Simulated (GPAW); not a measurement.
# How the form of the self-energy moves the gap of WO3 (Pm-3m)

Wanted: the gap of WO3 (Pm-3m) under several approximations, with cost.

Main program and level: GPAW 26.7.0; LDA and many-body steps on it, plane waves.

This is a report of a sequence of runs, with most program output left out.

## Step 1: Set-up

Symmetry: Pm-3m, No. 221, cubic system. Conventional cell: a = 3.806 Å, b = 3.806 Å, c = 3.806 Å, α = 90.00°, β = 90.00°, γ = 90.00°. Nearest to W lie 6 O at 1.90 Å. Nearest to O lie 2 W at 1.90 Å. Farther neighbours and most contacts between anions are not listed.

Coordinates:

```xyz
4
Lattice="3.8062 0.0000 0.0000 0.0000 3.8062 0.0000 0.0000 0.0000 3.8062" Properties=species:S:1:pos:R:3 pbc="T T T"
W     0.0000    0.0000    0.0000
O     0.0000    0.0000    1.9031
O     0.0000    1.9031    0.0000
O     1.9031    0.0000    0.0000
```

The cell and positions are those that the Materials Project relaxed with its own functionals (PBE, PBE+U or r2SCAN), kept fixed. Spin-orbit coupling is left out unless a step names it.

## Step 2: Empty states on the mesh, 4×4×4 mesh, 135 bands

This step: GPAW 26.7.0; DFT, LDA, plane waves, PAW.

The sums over transitions need many empty states on a uniform mesh; this step solves for them.

The input, run.py:

```python
import json
import numpy as np
from gpaw.mpi import world
from gpaw import GPAW

calc = GPAW('gs.gpw').fixed_density(kpts={'size': (4, 4, 4), 'gamma': True},
    parallel={'domain': 1, 'band': 1},
    txt='nscf.txt')
calc.diagonalize_full_hamiltonian(nbands=135)
calc.write('full.gpw', mode='all')
res = {}
kpts = calc.get_ibz_k_points()
res['kpts'] = kpts
res['eigenvalues'] = [calc.get_eigenvalues(kpt=k) for k in range(len(kpts))]
res['n_electrons'] = calc.get_number_of_electrons()

if world.rank == 0:
    with open('result.json', 'w') as f:
        json.dump(res, f, default=lambda x: x.tolist())
```

Command:

```bash
$ mpirun -n 4 gpaw python run.py
```

Elapsed: 24 s, on 4 MPI ranks of Arm Neoverse V1, shared host; peak memory 1.7 GiB; 97 s of CPU time.

Numbers from this step:

```
gap                                                           : 0.4947 eV
k of the valence top                                          : 0.5, 0.5, 0.5
k of the conduction bottom                                    : 0, 0, 0
least direct gap                                              : 1.568 eV
k points computed                                             : 10
lowest point of the top converged band, above the valence top : 87.0131 eV
```

On this mesh the gap is 0.495 eV.

## Step 3: G0W0, Godby-Needs plasmon pole

G0W0 replaces the xc potential by the self-energy, built once from these orbitals. Only a window of levels is corrected, while the sums run over the empty bands that the input names.

This step: G0W0 with a vertex from the rALDA kernel on LDA, plane waves, PAW.

The input, run.py:

```python
import json
import numpy as np
from gpaw.mpi import world
from gpaw.response.g0w0 import G0W0

gw = G0W0('full.gpw',
    filename='gw',
    kpts=[0, 9],
    bands=(14, 18),
    ecut=100,
    nbands=125,
    integrate_gamma='WS',
    ppa=True,
    xc='rALDA',
    fxc_mode=None,
    fxc_modes=['GWP', 'GWS', 'GWG'],
    do_GW_too=True)
gw.calculate()
res = {mode: {k: v for k, v in r.items() if k != 'sigma_eskwn'}
       for mode, r in gw.all_results.items()}

if world.rank == 0:
    with open('result.json', 'w') as f:
        json.dump(res, f, default=lambda x: x.tolist())
```

Command:

```bash
$ mpirun -n 4 gpaw python run.py
```

It took 2.6 min on 4 MPI ranks; peak memory 2.8 GiB; 10 min of CPU time.

Numbers from this step:

```
gap with the vertex in the polarisability    : 1.273 eV
gap with the vertex in the self-energy       : 1.657 eV
gap with the vertex in both                  : 1.498 eV
G0W0 gap on the points computed              : 1.450 eV
least direct G0W0 gap on the computed points : 2.596 eV
Z at the valence top                         : 0.7423
Z at the conduction bottom                   : 0.8071
starting gap on the mesh                     : 0.4947 eV
k of the valence top                         : 0.5, 0.5, 0.5
k of the conduction bottom                   : 0, 0, 0
```

The gap on the mesh goes from 0.49 eV to 1.45 eV, a correction of +0.95 eV.

## Step 4: G0W0 with rALDA vertex

Changes to run.py since step 3:

```diff
@@ -9,4 +9,4 @@
     bands=(14, 18),
-    ecut=100,
-    nbands=125,
+    ecut=60,
+    nbands=58,
     integrate_gamma='WS',
@@ -14,5 +14,3 @@
     xc='rALDA',
-    fxc_mode=None,
-    fxc_modes=['GWP', 'GWS', 'GWG'],
-    do_GW_too=True)
+    fxc_mode='GWG')
 gw.calculate()
```

Command:

```bash
$ mpirun -n 4 gpaw python run.py
```

The job ended after 40 s (4 MPI ranks; peak memory 1.6 GiB).

This step gave:

```yaml
quasiparticle_gap_on_the_points_computed: 1.540 eV
least_direct_quasiparticle_gap_on_the_computed_points: 2.656 eV
z_at_the_valence_top: 0.7449
z_at_the_conduction_bottom: 0.8113
starting_gap_on_the_mesh: 0.4947 eV
k_of_the_valence_top: 0.5, 0.5, 0.5
k_of_the_conduction_bottom: 0, 0, 0
```

Against G0W0 in GPAW (4×4×4 mesh, 125 bands, screening to 100 eV, Godby-Needs plasmon pole), the gap moves by +0.090 eV.

## Step 5: Side by side

Times are wall times on 4 MPI ranks of Arm Neoverse V1, shared host, good to a factor of about two.

```tsv
run	mesh	bands	screening cutoff (eV)	DFT gap (eV)	gap on the mesh (eV)	direct (eV)	time
G0W0, Godby-Needs plasmon pole	4×4×4	125	100	0.495	1.450	2.596	2.6 min
G0W0 with rALDA vertex	4×4×4	58	60	0.495	1.540	2.656	40 s
```

## Step 6: What came out

```yaml
g0w0_godby_needs_plasmon_pole: 1.450 eV
g0w0_with_ralda_vertex: 1.540 eV
known_limits: not at the basis limit; no spin-orbit coupling; coarse k mesh
```

What this shows: G0W0 with rALDA vertex: +0.090 eV against G0W0, Godby-Needs plasmon pole, at other bands or cutoff, so not like for like. With the rALDA kernel as a vertex the gap is 1.27 eV (in the polarisability), 1.66 eV (in the self-energy) and 1.50 eV (in both), against 1.45 eV without. Bands and cutoff are finite, so the gap is not at the basis limit. The miss can reach some tenths of an eV and take either sign; the mesh is an error of its own. These stock PAW sets were not made for GW; the filled d or f shell of W lies in the frozen core, which bears on start and correction. In the G0W0 runs levels were corrected at 2 k points alone, so a gap called «on the mesh» is the least over those, and an edge elsewhere would be missed. The 4×4×4 mesh is coarse for this cell, which bears on the long-range parts of exchange and screening. The many-body steps are scalar-relativistic: spin-orbit coupling is not in them.

[Paths, hosts, dates, memory and timing lines, banners, echoed tables and standing remarks are left out of the program output.]

[Logs are printed without paths, hosts, clocks, repeated set-up lines and the standing remarks that a program may print on its own settings, such as how far it seeks lower states.]

[Runs of the session that timed out or met a known fault of the program may be left out.]

[Hosts, paths, dates, database ids (printed as entryN), source tags and the programs' standing remarks are cut or masked in the printed files.]
